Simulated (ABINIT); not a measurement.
A series of runs on AlN (P6_3mc).

The database entry behind the starting cell differs from later determinations by our own check (inner coordinate u about 0.002 short), so it need not match the best structure at ambient conditions.

Symmetry: P6_3mc, No. 186, hexagonal system. Conventional cell: a = 3.113 Å, b = 3.113 Å, c = 4.981 Å, α = 90.00°, β = 90.00°, γ = 120.00°. Nearest to Al lie 4 N at 1.89 Å. N has 4 Al at 1.89 Å nearest. Farther neighbours and most contacts between anions are not listed.

```cif
data_structure
_symmetry_space_group_name_H-M 'P 1'
_symmetry_Int_Tables_number 1
_cell_length_a 3.1130
_cell_length_b 3.1130
_cell_length_c 4.9810
_cell_angle_alpha 90.000
_cell_angle_beta 90.000
_cell_angle_gamma 120.000
_cell_volume 41.80
loop_
_atom_site_label
_atom_site_type_symbol
_atom_site_fract_x
_atom_site_fract_y
_atom_site_fract_z
_atom_site_occupancy
Al1 Al 0.33333 0.66667 0.00000 1
Al2 Al 0.66667 0.33333 0.50000 1
N3 N 0.33333 0.66667 0.38000 1
N4 N 0.66667 0.33333 0.88000 1
```

The cell and positions come from the Crystallography Open Database and are kept as given unless a step says otherwise.

One G0W0 run on PBE (6×6×4 mesh, 151 bands, screening to 179.6 eV, Godby-Needs plasmon pole) corrected all points of the mesh. The rows give the lowest empty level at some of them and its correction, each set counted from its own valence top. Program: ABINIT 10.8.3.

| k point | PBE level (eV) | correction (eV) |
| --- | --- | --- |
| Γ | 4.221 | 1.377 |
| (0.000, 0.000, 0.250) | 5.171 | 1.485 |
| (0.167, 0.000, 0.000) | 5.497 | 1.518 |
| (0.333, 0.167, 0.250) | 5.843 | 1.346 |
| (0.333, 0.167, 0.500) | 6.271 | 1.410 |
| (0.167, 0.167, 0.250) | 6.596 | 1.520 |
| (0.333, 0.333, 0.500) | 7.439 | 1.577 |

Question: Fit the values against the PBE level by a straight line and predict the withheld point, (0.167, 0.167, 0.000) (PBE level = 6.849). How good is the prediction?

Least squares: the means are x = 5.863 and y = 1.462 eV; Σ(x − x̄)(y − ȳ) = 0.3086 and Σ(x − x̄)² = 6.499, so the slope is 0.04748.

correction: 1.183 +0.0475 x eV, with an r.m.s. residual of 0.065 eV. It predicts 1.509 eV; the run gave 1.626 eV, a miss of +0.117 eV, 42 % of the range of the series. The form is too simple for this series.

A rigid shift has slope zero. Here the lowest empty band is stretched by 4.7 %, and over these points the correction spans 0.28 eV. The scatter about the line shows that the correction follows the character of each state, not its energy alone.

Limits: not at the basis limit.

Measured cost of this study's runs, whether or not they are used above (ABINIT, PBE, AlN, 4 atoms, k-mesh 6×6×4, cutoff 36 Ha), all on 4 MPI ranks of Arm Neoverse V2, shared host:

| run | bands | screening cutoff | frequencies | wall time |
| --- | --- | --- | --- | --- |
| SCF | – | – | – | 6.5 s |
| states at fixed density | 159 | – | – | 82 s |
| screening | 151 | 6.6 Ha | plasmon pole | 1.8 min |
| G0W0 self-energy | 151 | 6.6 Ha | plasmon pole | 38 min |

Each time is that of one step. Some steps read the files of earlier runs, which need not all be listed here.

[Paths, hosts, dates, memory and timing lines, banners, echoed tables and standing remarks are left out of the program output.]

[Logs are printed without paths, hosts, clocks, repeated set-up lines and the standing remarks that a program may print on its own settings, such as how far it seeks lower states.]

[Runs of the session that timed out or met a known fault of the program may be left out.]

[Hosts, paths, dates, database ids (printed as entryN), source tags and the programs' standing remarks are cut or masked in the printed files.]

[G0W0 gaps are taken among the corrected bands and points alone; a level outside them can change the order at an edge.]

[Where the unnamed code stands beside ABINIT at settings called matched, ABINIT's density can come from a denser mesh and the files from another edition; pairs whose starting gaps differed by over 0.03 eV were left out, so agreement reads better than it is.]
